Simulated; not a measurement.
Records of electronic-structure calculations.

```
! title: GaP (R-3m): relaxing the cell for a phonon run
! method: DFT LDA, scalar-relativistic, plane waves, PseudoDojo norm-conserving pseudopotentials
! program: unnamed code
! settings of one run: cutoff 1088.46 eV, 9×9×9 k-mesh, fixed occupations
! cost: 3 runs, 2.6 min in all on 4 threads of Arm Neoverse N1, shared host (the runs of this entry)
! space group after relaxation (within 0.01 Å): R-3m
! lattice constant a: 3.794 Å
! lattice constant b: 3.794 Å
! lattice constant c: 18.875 Å
! volume per atom: 19.6 Å³
! gap on the k-mesh: 0.748 eV
CELL_PARAMETERS angstrom
1.89690 1.09518 6.29154
-1.89690 1.09518 6.29154
0.00000 -2.19035 6.29154
ATOMIC_POSITIONS crystal
Ga 0.43592 0.43592 0.43592
Ga 0.56408 0.56408 0.56408
P 0.05804 0.05804 0.05804
P 0.94196 0.94196 0.94196
```

[Logs are printed without paths, hosts, clocks, repeated set-up lines and the standing remarks that a program may print on its own settings, such as how far it seeks lower states.]

[Hosts, paths, dates, database ids (printed as entryN), source tags and the programs' standing remarks are cut or masked in the printed files.]
